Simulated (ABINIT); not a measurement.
## KIO3 (R3): G0W0 with ABINIT, start to end

Aim: the G0W0 gap of KIO3 (R3) on PBEsol, step by step.

Main program and level: ABINIT 10.8.3; PBEsol and many-body steps on it, plane waves.

This is a report of a sequence of runs, with most program output left out.

## (1) The starting structure

Symmetry: R3, No. 146, trigonal system. Conventional cell: a = 6.310 Å, b = 6.310 Å, c = 8.037 Å, α = 90.00°, β = 90.00°, γ = 120.00°. Nearest to K lie 12 O at 2.99 to 3.54 Å. I has 3 O at 1.84 Å nearest. O has 2 I at 1.84 to 2.72 Å and 4 K at 2.99 to 3.54 Å nearest. Farther neighbours and most contacts between anions are not listed.

The cell and positions are those that the Materials Project relaxed with its own functionals (PBE, PBE+U or r2SCAN), kept fixed. Spin-orbit coupling is left out unless a step names it.

## (2) Ground state

This step: ABINIT 10.8.3; DFT, PBEsol, plane waves, norm-conserving pseudopotentials.

The ground-state density comes first.

Input file run.abi:

```
acell 3*1.0 Angstrom
rprim 
  3.155098949409 1.821597227778 2.678999402088
  -3.155098949409 1.821597227778 2.678999402088
  0.000000000000 -3.643194455506 2.678999402123
ntypat 3
znucl 19 53 8
natom 5
typat 1 2 3 3 3
xred 
  0.505789000000 0.505789000000 0.505789000000
  0.004742000000 0.004742000000 0.004742000000
  0.599984000000 0.035378000000 0.057337000000
  0.035378000000 0.057337000000 0.599984000000
  0.057337000000 0.599984000000 0.035378000000
pp_dirpath "pseudos"
pseudos "K.upf, I.upf, O.upf"
ecut 36
ngkpt 4 4 4
nshiftk 1
shiftk 0 0 0
kptopt 1
chksymbreak 0
nband 23
occopt 1
tolvrs 1e-10
nstep 60
prtwf 0
optforces 0
optstress 0
indata_prefix "in"
outdata_prefix "out"
tmpdata_prefix "tmp"
```

Run with:

```sh
OMP_NUM_THREADS=1 mpirun -n 4 abinit run.abi > log
```

Run time: 30 s. Hardware: 4 MPI ranks of Arm Neoverse V1, shared host; peak memory 0.36 GiB.

This step gave:

| Item | Value |
| --- | --- |
| total energy | -2512.1829 eV |
| gap | 2.457 eV |
| k of the valence top | 0.5, 0.5, 0.5 |
| k of the conduction bottom | 0.5, 0.5, 0.5 |
| least direct gap | 2.457 eV |

The gap is direct, at (0.500, 0.500, 0.500).

## (3) Bands along the symmetry lines

The cheap functional maps the bands first; the places of the edges decide which points the dearer methods must see.

Input file run.abi:

```
acell 3*1.0 Angstrom
rprim 
  3.155098949409 1.821597227778 2.678999402088
  -3.155098949409 1.821597227778 2.678999402088
  0.000000000000 -3.643194455506 2.678999402123
ntypat 3
znucl 19 53 8
natom 5
typat 1 2 3 3 3
xred 
  0.505789000000 0.505789000000 0.505789000000
  0.004742000000 0.004742000000 0.004742000000
  0.599984000000 0.035378000000 0.057337000000
  0.035378000000 0.057337000000 0.599984000000
  0.057337000000 0.599984000000 0.035378000000
pp_dirpath "pseudos"
pseudos "K.upf, I.upf, O.upf"
ecut 36
iscf -2
irdden 1
kptopt 0
nkpt 59
kpt 
  0.00000000 0.00000000 0.00000000
  0.06250000 0.06250000 0.06250000
  0.12500000 0.12500000 0.12500000
  0.18750000 0.18750000 0.18750000
  0.25000000 0.25000000 0.25000000
  0.31250000 0.31250000 0.31250000
  0.37500000 0.37500000 0.37500000
  0.43750000 0.43750000 0.43750000
  0.50000000 0.50000000 0.50000000
  0.50313851 0.49686149 0.50000000
  0.50627702 0.49372298 0.50000000
  0.50941553 0.49058447 0.50000000
  0.51255404 0.48744596 0.50000000
  0.51569255 0.48430745 0.50000000
  0.51883106 0.48116894 0.50000000
  0.52196957 0.47803043 0.50000000
  0.52510808 0.47489192 0.50000000
  0.50000000 -0.47489192 0.47489192
  0.50000000 -0.41553043 0.41553043
  0.50000000 -0.35616894 0.35616894
  0.50000000 -0.29680745 0.29680745
  0.50000000 -0.23744596 0.23744596
  0.50000000 -0.17808447 0.17808447
  0.50000000 -0.11872298 0.11872298
  0.50000000 -0.05936149 0.05936149
  0.50000000 0.00000000 0.00000000
  0.43750000 0.00000000 0.00000000
  0.37500000 0.00000000 0.00000000
  0.31250000 0.00000000 0.00000000
  0.25000000 0.00000000 0.00000000
  0.18750000 0.00000000 0.00000000
  0.12500000 0.00000000 0.00000000
  0.06250000 0.00000000 0.00000000
  0.00000000 0.00000000 0.00000000
  0.06093075 -0.06093075 0.00000000
  0.12186149 -0.12186149 0.00000000
  0.18279223 -0.18279223 0.00000000
  0.24372298 -0.24372298 0.00000000
  0.30465372 -0.30465372 0.00000000
  0.36558447 -0.36558447 0.00000000
  0.42651522 -0.42651522 0.00000000
  0.48744596 -0.48744596 -0.00000000
  0.51255404 0.00000000 0.48744596
  0.51098478 0.00000000 0.48901522
  0.50941553 0.00000000 0.49058447
  0.50784628 0.00000000 0.49215372
  0.50627702 0.00000000 0.49372298
  0.50470777 0.00000000 0.49529224
  0.50313851 0.00000000 0.49686149
  0.50156926 0.00000000 0.49843075
  0.50000000 0.00000000 0.50000000
  0.43750000 0.00000000 0.43750000
  0.37500000 0.00000000 0.37500000
  0.31250000 0.00000000 0.31250000
  0.25000000 0.00000000 0.25000000
  0.18750000 0.00000000 0.18750000
  0.12500000 0.00000000 0.12500000
  0.06250000 0.00000000 0.06250000
  0.00000000 0.00000000 0.00000000
istwfk *1
nband 24
nbdbuf 2
tolwfr 1e-08
nstep 40
prtwf 0
prtvol 0
indata_prefix "in"
outdata_prefix "out"
tmpdata_prefix "tmp"
```

The job ended after 63 s (4 MPI ranks; peak memory 0.41 GiB; 4.2 min of CPU time).

Numbers from this step:

* gap: 2.457 eV
* k of the valence top: 0.5, 0.5, 0.5
* k of the conduction bottom: 0.5, 0.5, 0.5
* least direct gap: 2.457 eV

The gap is 2.457 eV, as in the run before at this level.

The electronic bands at the labelled points (eV, zero at the top of the highest filled band):

```tsv
point	band 14	band 15	band 16	band 17	band 18	band 19	band 20	band 21
Γ	-1.31	-1.30	-1.30	-1.04	4.93	6.46	6.46	6.99
halfway	-1.16	-1.16	-1.14	-0.77	4.28	4.67	5.03	7.24
T	-0.92	-0.92	-0.60	0.00	2.46	2.46	3.75	8.03
halfway	-0.92	-0.92	-0.60	0.00	2.46	2.46	3.75	8.03
H2	-0.94	-0.92	-0.60	-0.01	2.47	2.48	3.77	8.03
jump to H0	-0.94	-0.92	-0.60	-0.01	2.47	2.48	3.77	8.03
halfway	-1.53	-1.19	-0.84	-0.55	3.33	4.49	5.30	7.73
L	-1.47	-1.34	-1.14	-1.06	3.92	6.08	6.24	7.23
halfway	-1.48	-1.32	-1.14	-1.05	5.04	5.78	6.25	6.96
Γ	-1.31	-1.30	-1.30	-1.04	4.93	6.46	6.46	6.99
halfway	-1.59	-1.31	-1.06	-0.85	4.85	5.33	6.09	6.93
S0	-1.40	-1.36	-0.70	-0.53	3.10	3.74	5.93	7.91
jump to S2	-1.40	-1.36	-0.70	-0.53	3.10	3.74	5.93	7.91
halfway	-1.40	-1.36	-0.70	-0.53	3.10	3.73	5.93	7.91
F	-1.40	-1.36	-0.70	-0.53	3.10	3.73	5.93	7.91
halfway	-1.55	-1.26	-1.07	-0.90	4.72	5.05	6.01	7.00
Γ	-1.31	-1.30	-1.30	-1.04	4.93	6.46	6.46	6.99
```

## (4) Empty states on the mesh, 2×2×2 mesh, 84 bands

The sums over transitions need many empty states on a uniform mesh; this step solves for them.

Input file run.abi:

```
acell 3*1.0 Angstrom
rprim 
  3.155098949409 1.821597227778 2.678999402088
  -3.155098949409 1.821597227778 2.678999402088
  0.000000000000 -3.643194455506 2.678999402123
ntypat 3
znucl 19 53 8
natom 5
typat 1 2 3 3 3
xred 
  0.505789000000 0.505789000000 0.505789000000
  0.004742000000 0.004742000000 0.004742000000
  0.599984000000 0.035378000000 0.057337000000
  0.035378000000 0.057337000000 0.599984000000
  0.057337000000 0.599984000000 0.035378000000
pp_dirpath "pseudos"
pseudos "K.upf, I.upf, O.upf"
ecut 36
ngkpt 2 2 2
nshiftk 1
shiftk 0 0 0
kptopt 1
chksymbreak 0
iscf -2
irdden 1
istwfk *1
nband 84
nbdbuf 6
tolwfr 1e-09
nstep 60
prtvol 0
indata_prefix "in"
outdata_prefix "out"
tmpdata_prefix "tmp"
```

Wall time 20 s (4 MPI ranks); peak memory 0.33 GiB; 78 s of CPU time.

Numbers from this step:

```
gap                                                           : 2.457 eV
k of the valence top                                          : 0.5, 0.5, 0.5
k of the conduction bottom                                    : 0.5, 0.5, 0.5
least direct gap                                              : 2.457 eV
k points computed                                             : 4
lowest point of the top converged band, above the valence top : 38.83 eV
```

On this mesh the gap is 2.457 eV.

## (5) Screening, 2×2×2 mesh, 78 bands, screening to 106.1 eV

The RPA dielectric matrix is built and inverted for each q.

This step: RPA screening on PBEsol, plane waves, norm-conserving pseudopotentials.

Edit run.abi of step 4 so:

```diff
@@ -23,10 +23,11 @@
 chksymbreak 0
-iscf -2
-irdden 1
 istwfk *1
-nband 84
-nbdbuf 6
-tolwfr 1e-09
-nstep 60
-prtvol 0
+occopt 1
+irdwfk 1
+optdriver 3
+nband 78
+ecuteps 3.9
+inclvkb 2
+awtr 1
+symchi 1
 indata_prefix "in"
```

Run time: 11 s. Hardware: 4 MPI ranks; peak memory 0.71 GiB; 44 s of CPU time.

This step gave:

```
ε∞ with local fields, on this mesh, along the program's q direction : 4.286
the same without local fields                                       : 5.071
plasma frequency                                                    : 22.53 eV
plane waves in the screening matrix                                 : 251
```

Local fields lower ε∞ by 15 %. On a Γ-centred mesh this coarse the value itself is usually too large, while a short band sum pulls it down.

## (6) Self-energy, 2×2×2 mesh, 78 bands, screening to 106.1 eV

The self-energy is evaluated for the states that the input lists, and the levels follow from it, in one-shot runs by the linearised quasiparticle equation.

This step: G0W0 on PBEsol, plane waves, norm-conserving pseudopotentials.

Edit run.abi of step 5 so:

```diff
@@ -26,8 +26,17 @@
 irdwfk 1
-optdriver 3
+optdriver 4
 nband 78
+gwcalctyp 0
+ecutsigx 36
+symsigma 1
+nkptgw 2
+kptgw 
+  0.5000000000 0.5000000000 0.5000000000
+  0.0000000000 0.0000000000 0.0000000000
+bdgw 
+  16 19
+  15 20
 ecuteps 3.9
-inclvkb 2
-awtr 1
-symchi 1
+irdscr 1
+ppmodel 1
 indata_prefix "in"
```

It took 6.1 s on 4 MPI ranks; peak memory 0.55 GiB.

Numbers from this step:

```yaml
g0w0_gap_on_the_points_computed: 4.195 eV
starting_gap_on_the_mesh: 2.457 eV
k_of_the_valence_top: 0.5, 0.5, 0.5
k_of_the_conduction_bottom: 0.5, 0.5, 0.5
z_at_the_valence_top: 0.786
z_at_the_conduction_bottom: 0.811
least_direct_g0w0_gap_on_the_computed_points: 4.195 eV
```

The gap on the mesh goes from 2.46 eV to 4.20 eV, a correction of +1.74 eV.

Limits: finite bands, cutoff and mesh; no spin-orbit coupling; coarse k mesh. v1 is the top filled band, c1 the lowest empty one. Levels before and after the correction, in eV, zero at the valence-band top of each column:

```tsv
	conduction bottom	valence top
Kohn-Sham	2.46	0.00
G0W0	4.20	0.00
```

```tsv
	level	energy (eV)
Kohn-Sham	(0.5 0.5 0.5) v2	-0.595
Kohn-Sham	(0.5 0.5 0.5) v1	0.000
Kohn-Sham	(0.5 0.5 0.5) c1-c2	2.457
G0W0	(0.5 0.5 0.5) v2	-0.533
G0W0	(0.5 0.5 0.5) v1	0.000
G0W0	(0.5 0.5 0.5) c1-c2	4.195
```

## (7) Where the time went

Times are wall times on 4 MPI ranks of Arm Neoverse V1, shared host, good to a factor of about two.

```tsv
step	time	share	memory (GiB)
ground state	30 s	23 %	0.36
bands along the symmetry lines	63 s	49 %	0.41
empty states on the mesh	20 s	15 %	0.33
screening	11 s	8 %	0.71
self-energy	6.1 s	5 %	0.55
```

## (8) Summary of results

```json
{
  "PBEsol gap": "2.46 eV, direct",
  "G0W0 gap on the mesh": "4.20 eV",
  "GW settings": "2×2×2 mesh, 78 bands, screening to 106.1 eV, Godby-Needs plasmon pole",
  "known limits": "not at the basis limit; no spin-orbit coupling; coarse k mesh"
}
```

**Reading.** G0W0 moves the gap on the mesh from 2.46 eV to 4.20 eV (+1.74 eV), with Z of 0.79 and 0.81 at the edges. Local fields lower the RPA ε∞ on this mesh from 5.07 to 4.29; a Γ-centred mesh this coarse tends to raise both, most where the direct gap is narrow, while a short band sum lowers them. Only 2 of the mesh's irreducible points were corrected, so a valley elsewhere could overtake. The dearest step here is «bands along the symmetry lines». Bands and cutoff are finite, so the gap is not at the basis limit. The miss can reach some tenths of an eV and take either sign; the mesh is an error of its own. In the G0W0 run levels were corrected at 2 k points alone, so a gap called «on the mesh» is the least over those, and an edge elsewhere would be missed. The 2×2×2 mesh is coarse for this cell, which bears on the long-range parts of exchange and screening. The many-body steps are scalar-relativistic: spin-orbit coupling is not in them.

[Paths, hosts, dates, memory and timing lines, banners, echoed tables and standing remarks are left out of the program output.]

[Logs are printed without paths, hosts, clocks, repeated set-up lines and the standing remarks that a program may print on its own settings, such as how far it seeks lower states.]

[Runs of the session that timed out or met a known fault of the program may be left out.]

[Hosts, paths, dates, database ids (printed as entryN), source tags and the programs' standing remarks are cut or masked in the printed files.]

[G0W0 gaps are taken among the corrected bands and points alone; a level outside them can change the order at an edge.]

[Where the unnamed code stands beside ABINIT at settings called matched, ABINIT's density can come from a denser mesh and the files from another edition; pairs whose starting gaps differed by over 0.03 eV were left out, so agreement reads better than it is.]
